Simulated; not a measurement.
## BaZrO3 (Pm-3m): the host for defect calculations

Before any defect goes in: BaZrO3 (Pm-3m) at rest, and how it screens a charge.

Main program and level: unnamed code; plane-wave PAW DFT, LDA; relaxation of the host's cell and atoms, in the first sound run; inputs show where later runs differ.

**Measured values to reproduce.**

For BaZrO3, cubic perovskite (undoped submicron crystals from molten salt synthesis), “Excitation-Dependent Photoluminescence of BaZrO3:Eu3+ Crystals” (2022, pmc:9457899) gives, by XRD Rietveld refinement: lattice constant a (a, undoped) 4.1947 ± 0.0002 Å [submicron molten-salt powder; measurement temperature not stated].

For BaZrO3, cubic perovskite (ceramic, earlier study, 300 K), “Broadband dielectric spectroscopy of Ba(Zr,Ti)O3: dynamics of relaxors and diffuse ferroelectrics” (2013, arxiv:1312.3131) quotes earlier work: static dielectric constant (static permittivity) about 36 [polycrystalline ceramic; value quoted from the authors' earlier paper].

Most raw output is cut from this account.

## Step 1: The starting structure

Symmetry: Pm-3m, No. 221, cubic system. Conventional cell: a = 4.212 Å, b = 4.212 Å, c = 4.212 Å, α = 90.00°, β = 90.00°, γ = 90.00°. Nearest to Ba lie 12 O at 2.98 Å. Zr has 6 O at 2.11 Å nearest. Nearest to O lie 2 Zr at 2.11 Å and 4 Ba at 2.98 Å. Farther neighbours and most contacts between anions are not listed.

## Step 2: Host cell relaxation

Cell and atoms are relaxed together, until forces and stress fall under their thresholds.

cell/input.yaml reads:

```yaml
crystal:
  lattice:
    - [4.2123872, 0.0, 0.0]
    - [0.0, 4.2123872, 0.0]
    - [0.0, 0.0, 4.2123872]
  atoms:
    - { symbol: Ba, position: [0.0, 0.0, 0.0] }
    - { symbol: Zr, position: [0.5, 0.5, 0.5] }
    - { symbol: O, position: [0.5, 0.0, 0.5] }
    - { symbol: O, position: [0.5, 0.5, 0.0] }
    - { symbol: O, position: [0.0, 0.5, 0.5] }
basis:
  ecutwfc: 420
  xc_grid: 2
hamiltonian:
  xc: lda
kpoints:
  mp_grid: { grid: [7, 7, 7] }
scf:
  occupations: { method: fixed }
  max_iter: 100
relax:
  f_tol: 0.005
  max_steps: 60
  cell: {}
output:
  forces: true
  stress: true
checkpoint:
  write: "../cell.run"
  compress: false
  write_wavefunctions: false
  write_every: 100000
```

Command:

```console
dft run input.yaml --threads 8 --pin off --max-ram 14131MiB --backend cpu --events-out ev --progress --plain --runs-dir out
```

Elapsed: 3.5 s, on 8 threads of Arm Neoverse V1, shared host; peak memory 0.46 GiB.

The steps of the relaxation:

| step | energy less that of the first step (eV) | largest force component (eV/Å) | pressure (GPa) | volume (Å³) |
| --- | --- | --- | --- | --- |
| 1 | 0.0000 | 0.0000 | -7.38 | 74.75 |
| 2 | -0.0716 | 0.0000 | 5.10 | 69.54 |
| 3 | -0.0922 | 0.0000 | -0.34 | 71.58 |
| 4 | -0.0929 | 0.0000 | -0.01 | 71.45 |
| 5 | -0.0818 | 0.0000 | -0.28 | 71.45 |
| 6 | -0.0824 | 0.0000 | 0.00 | 71.34 |
| 7* | -0.0818 | 0.0000 | -0.01 | 71.34 |

Relaxation steps marked * repeat the geometry before them on a plane-wave basis chosen anew for their cell, so energy and pressure can jump there. The log counts 2 steps on a newly chosen plane-wave basis, not all of them marked here; energy and pressure can jump at such steps.

Forces are held to the 48 operations that the run works with; a distortion that breaks them can't arise in this run.

| conventional cell, symmetrised | before | after | change |
| --- | --- | --- | --- |
| a (Å) | 4.212 | 4.147 | -1.5 % |
| b (Å) | 4.212 | 4.147 | -1.5 % |
| c (Å) | 4.212 | 4.147 | -1.5 % |
| volume (Å³/atom) | 14.95 | 14.27 | -4.6 % |

The relaxed structure:

```xyz
5
Lattice="4.1474 0.0000 0.0000 0.0000 4.1474 0.0000 0.0000 0.0000 4.1474" Properties=species:S:1:pos:R:3 pbc="T T T"
Ba    0.0000    0.0000    0.0000
Zr    2.0737    2.0737    2.0737
O     2.0737    0.0000    2.0737
O     2.0737    2.0737    0.0000
O     0.0000    2.0737    2.0737
```

This step gave:

- pressure: -0.005917 GPa

The relaxation ends with a pressure of -0.01 GPa.

## Step 3: Dielectric tensors of the host

The response to a uniform electric field gives the electronic dielectric tensor.

This step: plane-wave PAW DFPT, PBEsol; dielectric tensors, Born charges and zone-centre modes of the host.

eps/input.yaml reads:

```yaml
crystal:
  lattice:
    - [4.1473669238, 0.0, 0.0]
    - [0.0, 4.1473669238, 0.0]
    - [0.0, 0.0, 4.1473669238]
  atoms:
    - { symbol: Ba, position: [0.0, 0.0, 0.0] }
    - { symbol: Zr, position: [0.5, 0.5, 0.5] }
    - { symbol: O, position: [0.5, 0.0, 0.5] }
    - { symbol: O, position: [0.5, 0.5, 0.0] }
    - { symbol: O, position: [0.0, 0.5, 0.5] }
basis:
  ecutwfc: 420
hamiltonian:
  xc: pbesol
kpoints:
  mp_grid: { grid: [6, 6, 6] }
scf:
  occupations: { method: fixed }
  max_iter: 100
phonons:
  method: dfpt
  dielectric: true
  rigid_motions: translations
```

The job ended after 22 s (8 threads; peak memory 1 GiB).

Electronic dielectric tensor:

```
4.93 0.00 0.00
0.00 4.93 0.00
0.00 0.00 4.93
```

Static dielectric tensor:

```
64.68  0.00  0.00
 0.00 64.68  0.00
 0.00  0.00 64.68
```

The electronic dielectric tensor is isotropic, 4.93. The static dielectric tensor is isotropic, 64.68.

## Step 4: Defect free supercell on its symmetric sites

This cell, the one that will hold the defects, is built from the relaxed host. Symmetry fixes every atom, so this run gives the energy of the symmetric cell at the supercell's k-points, the reference for the test of stability.

This step: plane-wave PAW DFT, LDA; single point of the defect-free supercell.

System of this step: BaZrO3. The structure is cubic, space group Pm-3m (No. 221). Conventional cell: a = 4.147 Å, b = 4.147 Å, c = 4.147 Å, α = 90.00°, β = 90.00°, γ = 90.00°. Nearest to Ba lie 12 O at 2.93 Å. Zr has 6 O at 2.07 Å nearest. Nearest to O lie 2 Zr at 2.07 Å and 4 Ba at 2.93 Å. Farther neighbours and most contacts between anions are not listed.

pristine.point/input.yaml reads:

```yaml
crystal:
  lattice:
    - [8.2947338477, 0.0, 0.0]
    - [0.0, 8.2947338477, 0.0]
    - [0.0, 0.0, 8.2947338477]
  atoms:
    - { symbol: Ba, position: [0.0, 0.0, 0.0] }
    - { symbol: Zr, position: [0.25, 0.25, 0.25] }
    - { symbol: O, position: [0.25, 0.0, 0.25] }
    - { symbol: O, position: [0.25, 0.25, 0.0] }
    - { symbol: O, position: [0.0, 0.25, 0.25] }
    - { symbol: Ba, position: [0.0, 0.0, 0.5] }
    - { symbol: Zr, position: [0.25, 0.25, 0.75] }
    - { symbol: O, position: [0.25, 0.0, 0.75] }
[... 28 atom lines left out ...]
    - { symbol: Zr, position: [0.75, 0.75, 0.75] }
    - { symbol: O, position: [0.75, 0.5, 0.75] }
    - { symbol: O, position: [0.75, 0.75, 0.5] }
    - { symbol: O, position: [0.5, 0.75, 0.75] }
basis:
  ecutwfc: 420
  xc_grid: 2
hamiltonian:
  xc: lda
kpoints:
  mp_grid: { grid: [1, 1, 1] }
scf:
  occupations: { method: fermi_dirac, width: 0.01 }
  max_iter: 80
output:
  forces: true
```

Elapsed: 1.5 s, on 8 threads; peak memory 0.66 GiB; 9.1 s of CPU time.

## Step 5: Defect free supercell relaxed from displaced atoms

This step: plane-wave PAW DFT, LDA; relaxation of the defect-free supercell from random displacements, a test of the host's stability.

pristine.rattled/input.yaml, as its differences from pristine.point/input.yaml of step 4:

```diff
@@ -58 +58,5 @@
   forces: true
+relax:
+  f_tol: 0.01
+  max_steps: 120
+  random_displacement: { amplitude: 0.08, seed: 8925 }
```

Run time: 15 s. Hardware: 8 threads; peak memory 0.7 GiB.

Relaxation path:

| step | energy less that of the first step (eV) | largest force component (eV/Å) |
| --- | --- | --- |
| 1 | 0.0000 | 2.4335 |
| 2 | -1.0637 | 1.0503 |
| 3 | -2.1496 | 0.8510 |
| 4 | -2.8544 | 0.6131 |
| 5 | -3.1686 | 0.2238 |
| 6 | -3.2503 | 0.0316 |
| 7 | -3.2598 | 0.0432 |
| 8 | -3.3106 | 0.0109 |
| 9 | -3.3049 | 0.0439 |
| 10 | -3.3119 | 0.0015 |

Relaxation step 9 was tried and not accepted.

The atoms that moved most (Å, from the sites as typed, ahead of the random displacement, the mean shift of all atoms taken out):

| atom | dx | dy | dz | length |
| --- | --- | --- | --- | --- |
| O35 | 0.007 | -0.216 | 0.033 | 0.218 |
| O23 | -0.033 | -0.007 | -0.215 | 0.218 |
| O5 | 0.007 | -0.215 | 0.033 | 0.218 |
| O38 | -0.033 | -0.007 | -0.215 | 0.218 |
| O39 | 0.215 | 0.033 | -0.007 | 0.218 |
| O13 | -0.033 | -0.007 | -0.215 | 0.218 |
| O9 | 0.215 | 0.033 | -0.007 | 0.218 |
| O24 | 0.215 | 0.033 | -0.007 | 0.218 |

Final coordinates:

```xyz
40
Lattice="8.2947 0.0000 0.0000 0.0000 8.2947 0.0000 0.0000 0.0000 8.2947" Properties=species:S:1:pos:R:3 pbc="T T T"
Ba   -0.0957    0.0933    0.0837
Zr    1.9857    2.1594    2.1498
O     2.0469   -0.0122    1.8467
O     2.2886    2.0983   -0.0219
O     0.0101    1.8530    2.0916
Ba   -0.0955    0.0932    4.2310
Zr    1.9858    2.1592    6.2970
O     2.0440   -0.0124    5.9908
O     2.2921    2.1012    4.1254
O     0.0100    1.8563    6.2360
Ba   -0.0954    4.2406    0.0835
Zr    1.9859    6.3067    2.1496
O     2.0437    4.1350    1.8434
O     2.2921    6.2484   -0.0220
O     0.0100    6.0039    2.0885
Ba   -0.0956    4.2408    4.2310
Zr    1.9858    6.3067    6.2971
O     2.0468    4.1351    5.9942
O     2.2886    6.2456    4.1255
O     0.0101    6.0005    6.2389
Ba    4.0518    0.0933    0.0835
Zr    6.1332    2.1593    2.1496
O     6.1911   -0.0124    1.8433
O     6.4394    2.1012   -0.0220
O     4.1573    1.8565    2.0885
Ba    4.0519    0.0934    4.2310
Zr    6.1331    2.1595    6.2971
O     6.1942   -0.0122    5.9943
O     6.4359    2.0981    4.1255
O     4.1575    1.8531    6.2390
Ba    4.0517    4.2406    0.0837
Zr    6.1331    6.3067    2.1497
O     6.1943    4.1351    1.8468
O     6.4361    6.2456   -0.0219
O     4.1575    6.0002    2.0916
Ba    4.0518    4.2406    4.2310
Zr    6.1332    6.3066    6.2970
O     6.1914    4.1350    5.9907
O     6.4395    6.2487    4.1254
O     4.1573    6.0037    6.2359
```

The relaxation ends 83 meV an atom lower than the displaced start, with a largest force component of 0.0015 eV/Å.

## Step 6: What came out

| Property | Result |
| --- | --- |
| primitive cell vectors, lengths | 4.147, 4.147, 4.147 Å |
| electronic dielectric constant | 4.93 |
| static dielectric constant | 64.68 |
| gap on the k-mesh of the response run (PBEsol) | 3.22 eV |
| symmetric supercell less the displaced and relaxed one | 2.110 eV |

What this shows: Step 5: The energy fell by 3.312 eV from the randomly displaced start; against the sites as typed, O35 ends farthest off, by 0.22 Å, once the mean shift is taken out. The displaced cell ends lower than the symmetric single point and loses symmetry (within 0.06 Å), from a true instability or from the coarse k-points. At these k-points the unrelaxed cell is no safe reference for defect energies. The k-mesh can miss the band edges, so this gap is an upper bound at this level. All at zero temperature.

Calculation against experiment:

```
                                       quantity  measured             LDA           PBEsol
                         lattice constant a (Å)    4.1947  4.147 (-1.1 %)                -
static dielectric constant (mean of the tensor)        36               -  64.68 (+79.7 %)
```

Measured values from pmc:9457899 (2022) and arxiv:1312.3131 (2013).

Verdict: The lattice constant a is off by -1.1 %: fair agreement. The static dielectric constant is off by +79.7 %. The grades are ours: good and fair within 0.7 and 1.5 % for the lattice constant a and 10 and 25 % for the static dielectric constant. For lattice constants and static dielectric constant the calculation has a static lattice, without zero-point motion or thermal expansion (measured at up to 300 K).

[Logs are printed without paths, hosts, clocks, repeated set-up lines and the standing remarks that a program may print on its own settings, such as how far it seeks lower states.]

[Hosts, paths, dates, database ids (printed as entryN), source tags and the programs' standing remarks are cut or masked in the printed files.]

[Runs of the host that timed out are not shown.]

[For some hosts the program warned that the k-mesh of the response run may be too coarse for force constants and the static dielectric constant; such warnings are not always shown.]
